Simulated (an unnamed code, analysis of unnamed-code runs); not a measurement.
# A hop of O in SnO2 (P4_2/mnm), charge 0, part 2 of 4

Aim: the barrier of one jump in SnO2 (P4_2/mnm) at charge 0: V_O hop (2.6 Å). The model is a cell of 72 host atoms with 1 O taken out; O is the atom that moves.

unnamed code; plane-wave PAW DFT, PBEsol; nudged elastic band between two relaxed defect structures; PAW set soft_1.

So far: The starting structure; Relaxation of the start point, charge 0; Relaxation of the end point, charge 0.

## (4) Nudged elastic band, charge 0

5 movable images are laid between the ends on a pair-potential path, which keeps atoms from colliding in the first guess. Each image feels the true force across the path and a spring force along it. The highest image is set to climb to the top of the path.

This step: plane-wave PAW DFT, PBEsol; nudged elastic band between two relaxed defect structures; PAW set soft_1.

Contents of q0.neb/input.yaml:

```yaml
crystal:
  lattice:
    - [9.53562392, 0.0, 0.0]
    - [0.0, 9.53562392, 0.0]
    - [0.0, 0.0, 9.63570775]
  atoms:
    - { symbol: Sn, position: [0.24959344, 0.24978527, 0.16703849] }
    - { symbol: Sn, position: [0.00020798, -0.0003495, 0.00041787] }
    - { symbol: O, position: [0.09638486, 0.40268754, 0.1664731] }
    - { symbol: O, position: [0.40234493, 0.09611491, 0.16805854] }
    - { symbol: O, position: [0.15335455, 0.15236429, 0.00034912] }
    - { symbol: O, position: [0.34768526, 0.34574404, 0.00074463] }
    - { symbol: Sn, position: [0.2484937, 0.24748536, 0.5004827] }
    - { symbol: Sn, position: [-0.00017346, -9.778e-05, 0.3333548] }
    - { symbol: O, position: [0.0959907, 0.40158796, 0.50039551] }
    - { symbol: O, position: [0.40258634, 0.09541804, 0.50045801] }
    - { symbol: O, position: [0.15262263, 0.15193394, 0.33340555] }
    - { symbol: O, position: [0.3439942, 0.34771207, 0.33532626] }
    - { symbol: Sn, position: [0.24978252, 0.25011699, 0.83407328] }
    - { symbol: Sn, position: [3.721e-05, -5.948e-05, 0.66746539] }
    - { symbol: O, position: [0.0963966, 0.40280204, 0.83446006] }
    - { symbol: O, position: [0.40290715, 0.09684589, 0.83284883] }
    - { symbol: O, position: [0.15285068, 0.15197872, 0.66762779] }
    - { symbol: O, position: [0.34381681, 0.34855934, 0.66561574] }
    - { symbol: Sn, position: [0.25038008, 0.74960904, 0.16637321] }
    - { symbol: Sn, position: [-0.00086159, 0.50038904, 0.00041986] }
    - { symbol: O, position: [0.09745579, 0.90251096, 0.16769549] }
    - { symbol: O, position: [0.40319967, 0.59757046, 0.16548394] }
    - { symbol: O, position: [0.15216831, 0.65327066, 0.0004474] }
    - { symbol: O, position: [0.3466148, 0.84760375, 0.00032918] }
    - { symbol: Sn, position: [0.24979482, 0.7500602, 0.50037051] }
    - { symbol: Sn, position: [-0.00011768, 0.49866501, 0.33369422] }
    - { symbol: O, position: [0.09776891, 0.90209254, 0.50040054] }
    - { symbol: O, position: [0.15699692, 0.64907229, 0.33415029] }
    - { symbol: O, position: [0.35152756, 0.84221371, 0.33452195] }
    - { symbol: Sn, position: [0.25027839, 0.74936416, 0.83439983] }
    - { symbol: Sn, position: [-0.00012487, 0.49851886, 0.66706796] }
    - { symbol: O, position: [0.09741781, 0.90240733, 0.83314612] }
    - { symbol: O, position: [0.40233678, 0.59648613, 0.83532509] }
    - { symbol: O, position: [0.15762957, 0.64835778, 0.66625127] }
    - { symbol: O, position: [0.35083282, 0.84275761, 0.66661062] }
    - { symbol: Sn, position: [0.74934888, 0.25059831, 0.16716157] }
    - { symbol: Sn, position: [0.49945877, 0.00068405, 0.00039197] }
    - { symbol: O, position: [0.59571861, 0.40427314, 0.16991399] }
    - { symbol: O, position: [0.9029528, 0.09693253, 0.16660842] }
    - { symbol: O, position: [0.65139884, 0.15499474, 0.00048477] }
    - { symbol: O, position: [0.84486972, 0.34841286, 0.0003753] }
    - { symbol: Sn, position: [0.75100229, 0.24886833, 0.50042391] }
    - { symbol: Sn, position: [0.50130853, 4.29e-06, 0.33374999] }
    - { symbol: O, position: [0.59714124, 0.40282293, 0.5004478] }
    - { symbol: O, position: [0.90374937, 0.09604911, 0.50044363] }
    - { symbol: O, position: [0.65364176, 0.15269638, 0.33346529] }
    - { symbol: O, position: [0.84697985, 0.34640896, 0.33363368] }
    - { symbol: Sn, position: [0.74935225, 0.25038363, 0.83371786] }
    - { symbol: Sn, position: [0.50116749, -5.71e-05, 0.66712099] }
    - { symbol: O, position: [0.59575195, 0.40405771, 0.83115012] }
    - { symbol: O, position: [0.9029293, 0.09681273, 0.83418959] }
    - { symbol: O, position: [0.65334561, 0.15294917, 0.66721404] }
    - { symbol: O, position: [0.84715603, 0.34618352, 0.66740813] }
    - { symbol: Sn, position: [0.74974241, 0.75010138, 0.16673267] }
    - { symbol: Sn, position: [0.50114877, 0.4986925, 0.00050794] }
    - { symbol: O, position: [0.59707702, 0.90349187, 0.1663718] }
    - { symbol: O, position: [0.90292195, 0.59687267, 0.16795712] }
    - { symbol: O, position: [0.65403006, 0.65226369, 6.153e-05] }
    - { symbol: O, position: [0.84752334, 0.84648396, 0.00044103] }
    - { symbol: Sn, position: [0.75237666, 0.75135953, 0.50030993] }
    - { symbol: Sn, position: [0.4975306, 0.50210739, 0.3355392] }
    - { symbol: O, position: [0.59827874, 0.90388209, 0.50043534] }
    - { symbol: O, position: [0.90438437, 0.59718716, 0.50038079] }
    - { symbol: O, position: [0.65137367, 0.65608227, 0.33517761] }
    - { symbol: O, position: [0.84796111, 0.84696428, 0.33317907] }
    - { symbol: Sn, position: [0.75005055, 0.75025957, 0.83376985] }
    - { symbol: Sn, position: [0.49811767, 0.50199164, 0.66555472] }
    - { symbol: O, position: [0.59719797, 0.90349642, 0.83430657] }
    - { symbol: O, position: [0.90370225, 0.59747083, 0.83275764] }
    - { symbol: O, position: [0.65202112, 0.65588411, 0.66547894] }
    - { symbol: O, position: [0.84797322, 0.84713138, 0.66740877] }
basis:
  ecutwfc: 420
  xc_grid: 2
hamiltonian:
  xc: pbesol
  pseudopotentials: { kind: paw, paw: { folder: soft_1 }, xc_functional: pbe }
kpoints:
  mp_grid: { grid: [1, 1, 1], shift: [0.25, 0.25, 0.25] }
scf:
  occupations: { method: fixed }
  max_iter: 120
output:
  forces: true
neb:
  images: 5
  f_tol: 0.04
  climbing: true
  initial_path: idpp
  max_iterations: 45
  order_check: false
  final_atoms:
    - { symbol: Sn, position: [0.24993337, 0.24940356, 0.16702977] }
    - { symbol: Sn, position: [-0.0002387, 8.074e-05, 0.00040805] }
[... 4 atom lines left out ...]
    - { symbol: Sn, position: [0.24765592, 0.24826794, 0.50049206] }
[... 4 atom lines left out ...]
    - { symbol: O, position: [0.34784582, 0.34384245, 0.33531374] }
[... 5 atom lines left out ...]
    - { symbol: O, position: [0.34862148, 0.34361893, 0.66561533] }
[... 6 atom lines left out ...]
    - { symbol: Sn, position: [0.2491749, 0.75067362, 0.50040879] }
[... 12 atom lines left out ...]
    - { symbol: O, position: [0.59776352, 0.4030848, 0.1653917] }
[... 3 atom lines left out ...]
    - { symbol: Sn, position: [0.75072893, 0.2491205, 0.50040716] }
[... 1 atom line left out ...]
    - { symbol: O, position: [0.40291671, 0.59692001, 0.50040807] }
[... 15 atom lines left out ...]
    - { symbol: Sn, position: [0.75158217, 0.75219485, 0.50032457] }
    - { symbol: Sn, position: [0.50227043, 0.49733199, 0.33549496] }
[... 2 atom lines left out ...]
    - { symbol: O, position: [0.65622689, 0.65122475, 0.33520192] }
[... 2 atom lines left out ...]
    - { symbol: Sn, position: [0.50251518, 0.4975754, 0.66532211] }
[... 2 atom lines left out ...]
    - { symbol: O, position: [0.65600443, 0.65199882, 0.66549814] }
    - { symbol: O, position: [0.84743242, 0.84773774, 0.66743566] }
```

The run is started by

```sh
$ dft run input.yaml --threads 4 --pin off --max-ram 8478MiB --backend cpu --events-out ev --progress --plain --runs-dir out
```

Numbers of over 12 decimals in the logs are rounded to 6 here.

Output:

```text
[...]
Warning: neb: disabling space-group detection — the band's intermediate images generally break the endpoint symmetry, so the full k-mesh is solved, and no spatial operation symmetrises the density, except that a semilocal band can use its path's symmetry [...]
[...]
parallel-image band execution: 3 concurrent image workers
NEB image 0
Crystal: 71 atoms, lattice volume = 876.157 Å³
Basis set: ecut = 420 eV, 17081 PW (Γ), exchange–correlation on 128×128×144 points (8 copies of the dense FFT grid, shifted against one another)
Bands: 380, of which v1, the nominal top of the filled ones, is band 309 counted from 1 (308 counted from 0)
Symmetry: 1 space group operations
k-points: 1
[...]
SCF iter   1: F=—  HF=-169163.101082 eV  |F-HF|=—  |Δ(HF+E_count)|=         —  Δρ=6.73e-2  dr2=2.96e1  ethr=3.10e-3  ⟨swp⟩=4.0  Hψ=1226  notcnv=0  defer=68
[...]
SCF iter  12: F=-169156.565967 eV  HF=-169156.565967 eV  |F-HF|=3.06e-9  |Δ(HF+E_count)|=   1.75e-8  Δρ=7.69e-7  dr2=5.12e-9  ethr=1.62e-11  ⟨swp⟩=4.0  Hψ=1010  notcnv=0
SCF 1 converged in 12 iterations: F = -169156.565967 eV  dr2 = 5.12e-9
[...]
NSCF: frozen V_eff on 1 k-points
NEB image 6
SCF iter   1: F=—  HF=-169163.103497 eV  |F-HF|=—  |Δ(HF+E_count)|=         —  Δρ=6.73e-2  dr2=2.96e1  ethr=3.10e-3  ⟨swp⟩=4.0  Hψ=1226  notcnv=0  defer=68
[...]
SCF iter  11: F=-169156.566148 eV  HF=-169156.566148 eV  |F-HF|=2.42e-8  |Δ(HF+E_count)|=   7.55e-8  Δρ=3.46e-6  dr2=9.69e-8  ethr=1.62e-11  ⟨swp⟩=3.0  Hψ=1239  notcnv=0
SCF 2 converged in 11 iterations: F = -169156.566148 eV  dr2 = 9.69e-8
[...]
NEB end point (image 0): max|allowed force component| = 1.390e-2 eV/Å (the criterion of neb.relax_end_points is 1.000e-2)
NEB end point (image 6): max|allowed force component| = 9.752e-3 eV/Å (the criterion of neb.relax_end_points is 1.000e-2)
NEB image 1
[...]
SCF iter   1: F=—  HF=-169162.471628 eV  |F-HF|=—  |Δ(HF+E_count)|=         —  Δρ=6.76e-2  dr2=3.01e1  ethr=3.10e-3  ⟨swp⟩=4.0  Hψ=1226  notcnv=0  defer=68
[...]
SCF iter  12: F=-169155.783004 eV  HF=-169155.783004 eV  |F-HF|=7.25e-9  |Δ(HF+E_count)|=   1.94e-8  Δρ=1.13e-6  dr2=9.07e-9  ethr=1.62e-11  ⟨swp⟩=3.0  Hψ=1201  notcnv=0
SCF 3 converged in 12 iterations: F = -169155.783004 eV  dr2 = 9.07e-9
NEB image 2
[...]
SCF iter   1: F=—  HF=-169161.456656 eV  |F-HF|=—  |Δ(HF+E_count)|=         —  Δρ=6.81e-2  dr2=3.09e1  ethr=3.10e-3  ⟨swp⟩=4.0  Hψ=1226  notcnv=0  defer=68
[...]
SCF iter  12: F=-169154.505815 eV  HF=-169154.505815 eV  |F-HF|=1.32e-8  |Δ(HF+E_count)|=   3.82e-8  Δρ=1.57e-6  dr2=2.14e-8  ethr=1.62e-11  ⟨swp⟩=4.0  Hψ=1144  notcnv=0
SCF 4 converged in 12 iterations: F = -169154.505815 eV  dr2 = 2.14e-8
NEB image 3
[...]
SCF iter   1: F=—  HF=-169160.961835 eV  |F-HF|=—  |Δ(HF+E_count)|=         —  Δρ=6.83e-2  dr2=3.12e1  ethr=3.10e-3  ⟨swp⟩=4.0  Hψ=1224  notcnv=0  defer=69
[...]
SCF iter  11: F=-169153.882814 eV  HF=-169153.882814 eV  |F-HF|=1.71e-8  |Δ(HF+E_count)|=   1.52e-7  Δρ=2.03e-6  dr2=3.66e-8  ethr=1.62e-11  ⟨swp⟩=3.0  Hψ=1424  notcnv=0
SCF 5 converged in 11 iterations: F = -169153.882814 eV  dr2 = 3.66e-8
NEB image 4
SCF iter   1: F=—  HF=-169161.456361 eV  |F-HF|=—  |Δ(HF+E_count)|=         —  Δρ=6.81e-2  dr2=3.08e1  ethr=3.10e-3  ⟨swp⟩=4.0  Hψ=1226  notcnv=0  defer=68
[...]
SCF iter  12: F=-169154.507862 eV  HF=-169154.507862 eV  |F-HF|=1.28e-8  |Δ(HF+E_count)|=   4.46e-8  Δρ=1.55e-6  dr2=2.14e-8  ethr=1.62e-11  ⟨swp⟩=4.0  Hψ=1144  notcnv=0
SCF 6 converged in 12 iterations: F = -169154.507862 eV  dr2 = 2.14e-8
NEB image 5
SCF iter   1: F=—  HF=-169162.470287 eV  |F-HF|=—  |Δ(HF+E_count)|=         —  Δρ=6.76e-2  dr2=3.00e1  ethr=3.10e-3  ⟨swp⟩=4.0  Hψ=1226  notcnv=0  defer=68
[...]
SCF iter  12: F=-169155.783719 eV  HF=-169155.783719 eV  |F-HF|=7.10e-9  |Δ(HF+E_count)|=   1.92e-8  Δρ=1.12e-6  dr2=8.82e-9  ethr=1.62e-11  ⟨swp⟩=3.0  Hψ=1201  notcnv=0
SCF 7 converged in 12 iterations: F = -169155.783719 eV  dr2 = 8.82e-9
NEB iter   1: max|band force component| = 3.345e0 eV/Å  barrier→ = 2.6832 eV  barrier← = 2.6833 eV  Δτ_max = 0.0968 Å  (82 SCF iters)
NEB image 1
[...]
iter 1 solved again at ethr=1.23e-5 eV; its pass at ethr=3.10e-3 eV (dr2=7.63e-2 eV) is discarded
[...]
SCF iter   9: F=-169155.960442 eV  HF=-169155.960442 eV  |F-HF|=4.25e-9  |Δ(HF+E_count)|=   3.29e-9  Δρ=2.10e-6  dr2=3.72e-8  ethr=1.62e-11  ⟨swp⟩=5.0  Hψ=1145  notcnv=0
SCF 8 converged in 9 iterations: F = -169155.960442 eV  dr2 = 3.72e-8
NEB image 2
[...]
SCF iter  10: F=-169154.899873 eV  HF=-169154.899873 eV  |F-HF|=7.22e-9  |Δ(HF+E_count)|=   1.11e-9  Δρ=1.04e-6  dr2=9.93e-9  ethr=1.62e-11  ⟨swp⟩=4.0  Hψ=1143  notcnv=0
SCF 9 converged in 10 iterations: F = -169154.899873 eV  dr2 = 9.93e-9
NEB image 3
[...]
SCF iter   9: F=-169154.384098 eV  HF=-169154.384098 eV  |F-HF|=3.41e-8  |Δ(HF+E_count)|=   4.45e-8  Δρ=3.26e-6  dr2=7.81e-8  ethr=1.62e-11  ⟨swp⟩=5.0  Hψ=1296  notcnv=0
SCF 10 converged in 9 iterations: F = -169154.384098 eV  dr2 = 7.81e-8
NEB image 4
[...]
SCF iter  10: F=-169154.902403 eV  HF=-169154.902403 eV  |F-HF|=7.10e-9  |Δ(HF+E_count)|=   1.37e-9  Δρ=1.04e-6  dr2=9.79e-9  ethr=1.62e-11  ⟨swp⟩=4.0  Hψ=1143  notcnv=0
SCF 11 converged in 10 iterations: F = -169154.902403 eV  dr2 = 9.79e-9
NEB image 5
[...]
SCF iter   9: F=-169155.962959 eV  HF=-169155.962959 eV  |F-HF|=3.73e-9  |Δ(HF+E_count)|=   3.87e-9  Δρ=2.09e-6  dr2=3.68e-8  ethr=1.62e-11  ⟨swp⟩=5.0  Hψ=1145  notcnv=0
SCF 12 converged in 9 iterations: F = -169155.962959 eV  dr2 = 3.68e-8
NEB iter   2: max|band force component| = 5.974e-1 eV/Å  barrier→ = 2.1819 eV  barrier← = 2.1820 eV  Δτ_max = 0.0299 Å  (47 SCF iters)
NEB image 1
[...]
SCF iter   8: F=-169156.001884 eV  HF=-169156.001884 eV  |F-HF|=2.81e-8  |Δ(HF+E_count)|=   8.54e-8  Δρ=2.76e-6  dr2=5.67e-8  ethr=1.62e-11  ⟨swp⟩=5.0  Hψ=1145  notcnv=0
SCF 13 converged in 8 iterations: F = -169156.001884 eV  dr2 = 5.67e-8
NEB image 2
[...]
SCF iter   8: F=-169154.955397 eV  HF=-169154.955397 eV  |F-HF|=2.03e-8  |Δ(HF+E_count)|=   3.23e-7  Δρ=3.29e-6  dr2=8.39e-8  ethr=1.62e-11  ⟨swp⟩=3.0  Hψ=1399  notcnv=0
SCF 14 converged in 8 iterations: F = -169154.955397 eV  dr2 = 8.39e-8
NEB image 3
[...]
SCF 30 converged in 5 iterations: F = -169154.466599 eV  dr2 = 5.93e-8
NEB image 4
[...]
SCF iter   6: F=-169154.977258 eV  HF=-169154.977258 eV  |F-HF|=1.98e-8  |Δ(HF+E_count)|=   2.88e-9  Δρ=2.25e-6  dr2=3.80e-8  ethr=1.62e-11  ⟨swp⟩=5.0  Hψ=1159  notcnv=0
SCF 31 converged in 6 iterations: F = -169154.977258 eV  dr2 = 3.80e-8
NEB image 5
[...]
SCF iter   6: F=-169156.019407 eV  HF=-169156.019407 eV  |F-HF|=3.72e-8  |Δ(HF+E_count)|=   5.03e-8  Δρ=3.19e-6  dr2=7.71e-8  ethr=1.62e-11  ⟨swp⟩=5.0  Hψ=1363  notcnv=0
SCF 32 converged in 6 iterations: F = -169156.019407 eV  dr2 = 7.71e-8
NEB image 1
[...]
NEB image 2
[...]
NEB image 4
[...]
NEB image 5
[...]
NEB image 3
[...]
the band table was solved once a step of the walk had ended and its energy, with any forces and stress, was formed, with the checks that follow a solve (1618 applications of the Hamiltonian). They found nothing against the state; [...]
NEB iter   6: max|band force component| = 2.520e-2 eV/Å  barrier→ = 2.0994 eV  barrier← = 2.0995 eV  CI = image 3  Δτ_max = 0.0000 Å  (29 SCF iters)
SCF converged after 5 iterations
Free energy (F): -169154.466599 eV
[...]
Internal energy: -169154.466599 eV  (E = F + TS)
E sigma→0 (E₀):  -169154.466599 eV
Fermi energy:    10.874959 eV
[...]
--- Forces (eV/Å), atoms counted from 1 ---
  atom   1  Sn     0.00062208     0.00062290     0.00184038
  atom   2  Sn    -0.00073428    -0.00146800     0.00080356
  [... 9 atoms left out ...]
  atom  12  O     -0.00092921    -0.00098351     0.00145386
  [... 5 atoms left out ...]
  atom  18  O      0.00290265     0.00285730    -0.00421562
  [... 6 atoms left out ...]
  atom  25  Sn     0.00190616    -0.00058912     0.00061249
  [... 16 atoms left out ...]
  atom  42  Sn    -0.00164227     0.00292550     0.00076144
  [... 1 atom left out ...]
  atom  44  O      0.01112225     0.01143886    -0.01625966
  [... 15 atoms left out ...]
  atom  60  Sn    -0.00278165    -0.00278222    -0.00044718
  atom  61  Sn    -0.01072104    -0.01052061     0.00717221
  [... 2 atoms left out ...]
  atom  64  O      0.00916935     0.00908400     0.00092854
  [... 2 atoms left out ...]
  atom  67  Sn    -0.00983804    -0.00954912     0.01756621
  [... 2 atoms left out ...]
  atom  70  O      0.00379262     0.00371098    -0.00114534
  [... 1 atom left out ...]
  max |Σ_I F_I| component: 1.05e-5 eV/Å
--- Band table (eV) ---
[...]
this run last wrote the band of iteration 6 to <dir>
--- NEB band (7 images, 6 band iterations, 273 SCF iterations) ---
  forward barrier  = 2.099369 eV
  backward barrier = 2.099549 eV
  climbing image's point = of an order that was not read
  energies are F+E_penalty+E_count in eV, relative to image 0
  image     s (Å)  Δ vs image 0  max|band force component| (eV/Å)
      0    0.0000      0.000000                                 —
      1    0.4988      0.547504                          2.496e-2
      2    0.9977      1.589169                          2.042e-2
  *   3    1.4967      2.099369                          1.757e-2
      4    1.9959      1.588709                          1.972e-2
      5    2.4950      0.546560                          2.520e-2
      6    2.9940     -0.000181                                 —
  climbing-image geometry (image 3):
  cell:  # Å, volume = 876.1568 Å³
    - [9.53562392, 0.0, 0.0]
    - [0.0, 9.53562392, 0.0]
    - [0.0, 0.0, 9.63570775]
  atoms:
    - { symbol: Sn, position: [0.247454, 0.247250, 0.166538] }
    - { symbol: Sn, position: [-0.000122, -0.000304, 0.000401] }
    - { symbol: O, position: [0.093411, 0.399978, 0.167365] }
    - { symbol: O, position: [0.400185, 0.093211, 0.167358] }
    - { symbol: O, position: [0.151133, 0.150936, 0.000256] }
    - { symbol: O, position: [0.346081, 0.345888, 0.000759] }
    - { symbol: Sn, position: [0.254387, 0.254184, 0.500433] }
    - { symbol: Sn, position: [0.000631, 0.000399, 0.333172] }
    - { symbol: O, position: [0.096032, 0.401319, 0.500348] }
    - { symbol: O, position: [0.401515, 0.095824, 0.500347] }
    - { symbol: O, position: [0.152879, 0.152675, 0.335689] }
    - { symbol: O, position: [0.347326, 0.347120, 0.326728] }
    - { symbol: Sn, position: [0.247506, 0.247303, 0.834444] }
    - { symbol: Sn, position: [0.000706, 0.000468, 0.667619] }
    - { symbol: O, position: [0.093906, 0.400425, 0.833602] }
    - { symbol: O, position: [0.400635, 0.093710, 0.833610] }
    - { symbol: O, position: [0.152937, 0.152730, 0.664861] }
    - { symbol: O, position: [0.347384, 0.347174, 0.674520] }
    - { symbol: Sn, position: [0.247615, 0.752459, 0.165970] }
    - { symbol: Sn, position: [-0.000147, 0.499880, 0.000407] }
    - { symbol: O, position: [0.096903, 0.903446, 0.168348] }
    - { symbol: O, position: [0.400192, 0.600849, 0.158303] }
    - { symbol: O, position: [0.151310, 0.654084, 0.000269] }
    - { symbol: O, position: [0.345735, 0.848433, 0.000536] }
    - { symbol: Sn, position: [0.242707, 0.756415, 0.500397] }
    - { symbol: Sn, position: [1.0170849203148632e-6, 0.499765, 0.333607] }
    - { symbol: O, position: [0.095065, 0.904106, 0.500390] }
    - { symbol: O, position: [0.161876, 0.645942, 0.335104] }
    - { symbol: O, position: [0.354677, 0.836840, 0.336399] }
    - { symbol: Sn, position: [0.247530, 0.752368, 0.834847] }
    - { symbol: Sn, position: [0.000111, 0.499576, 0.667221] }
    - { symbol: O, position: [0.096823, 0.903366, 0.832460] }
    - { symbol: O, position: [0.400023, 0.600666, 0.842551] }
    - { symbol: O, position: [0.162664, 0.645265, 0.664992] }
    - { symbol: O, position: [0.354022, 0.837590, 0.665129] }
    - { symbol: Sn, position: [0.752663, 0.247411, 0.165973] }
    - { symbol: Sn, position: [0.500092, -0.000354, 0.000408] }
    - { symbol: O, position: [0.601063, 0.399991, 0.158283] }
    - { symbol: O, position: [0.903644, 0.096691, 0.168368] }
    - { symbol: O, position: [0.654303, 0.151095, 0.000270] }
    - { symbol: O, position: [0.848660, 0.345502, 0.000536] }
    - { symbol: Sn, position: [0.756653, 0.242468, 0.500397] }
    - { symbol: Sn, position: [0.499965, -0.000198, 0.333608] }
    - { symbol: O, position: [0.492808, 0.492595, 0.500482] }
    - { symbol: O, position: [0.904326, 0.094830, 0.500393] }
    - { symbol: O, position: [0.646129, 0.161697, 0.335118] }
    - { symbol: O, position: [0.837035, 0.354475, 0.336412] }
    - { symbol: Sn, position: [0.752576, 0.247321, 0.834845] }
    - { symbol: Sn, position: [0.499775, -8.460487668062107e-5, 0.667222] }
    - { symbol: O, position: [0.600884, 0.399820, 0.842579] }
    - { symbol: O, position: [0.903567, 0.096612, 0.832438] }
    - { symbol: O, position: [0.645451, 0.162488, 0.664979] }
    - { symbol: O, position: [0.837776, 0.353825, 0.665115] }
    - { symbol: Sn, position: [0.752143, 0.751940, 0.166517] }
    - { symbol: Sn, position: [0.499671, 0.499490, 0.000436] }
    - { symbol: O, position: [0.599133, 0.905091, 0.167479] }
    - { symbol: O, position: [0.905276, 0.598912, 0.167471] }
    - { symbol: O, position: [0.653751, 0.653571, 9.164162720926478e-5] }
    - { symbol: O, position: [0.848674, 0.848465, 0.000582] }
    - { symbol: Sn, position: [0.749045, 0.748842, 0.500409] }
    - { symbol: Sn, position: [0.501022, 0.500796, 0.307921] }
    - { symbol: O, position: [0.599349, 0.904799, 0.500479] }
    - { symbol: O, position: [0.904994, 0.599138, 0.500477] }
    - { symbol: O, position: [0.652918, 0.652721, 0.329565] }
    - { symbol: O, position: [0.847908, 0.847691, 0.334818] }
    - { symbol: Sn, position: [0.752212, 0.752009, 0.834165] }
    - { symbol: Sn, position: [0.500981, 0.500744, 0.692929] }
    - { symbol: O, position: [0.599591, 0.905599, 0.833200] }
    - { symbol: O, position: [0.905786, 0.599371, 0.833209] }
    - { symbol: O, position: [0.652992, 0.652791, 0.670832] }
    - { symbol: O, position: [0.847978, 0.847758, 0.666247] }
```

Elapsed: 16 min, on 4 threads of Arm Neoverse V1, shared host; peak memory 5.1 GiB.

The column dr2 measures how far the density is from self-consistency, as an energy; F and HF (Harris–Foulkes) agree once it is small.

Images along the path:

```csv
image,path (Å),energy (eV),"O44: x, y, z (Å)"
0,0.000,0.0000,"5.694, 3.841, 4.822"
1,0.499,0.5475,"5.402, 4.065, 4.822"
2,0.998,1.5892,"5.059, 4.368, 4.822"
3,1.497,2.0994,"4.699, 4.697, 4.822"
4,1.996,1.5887,"4.370, 5.058, 4.822"
5,2.495,0.5466,"4.067, 5.401, 4.822"
6,2.994,-0.0002,"3.842, 5.692, 4.822"
```

This step gave:

```
free energy      : -169154.4666 eV
barrier forward  : 2.099 eV
barrier backward : 2.100 eV
end less start   : -1.81e-4 eV
hop length       : 2.618 Å
```

[end of part 2 of 4]

[Logs are printed without paths, hosts, clocks, repeated set-up lines and the standing remarks that a program may print on its own settings, such as how far it seeks lower states.]

[Hosts, paths, dates, database ids (printed as entryN), source tags and the programs' standing remarks are cut or masked in the printed files.]
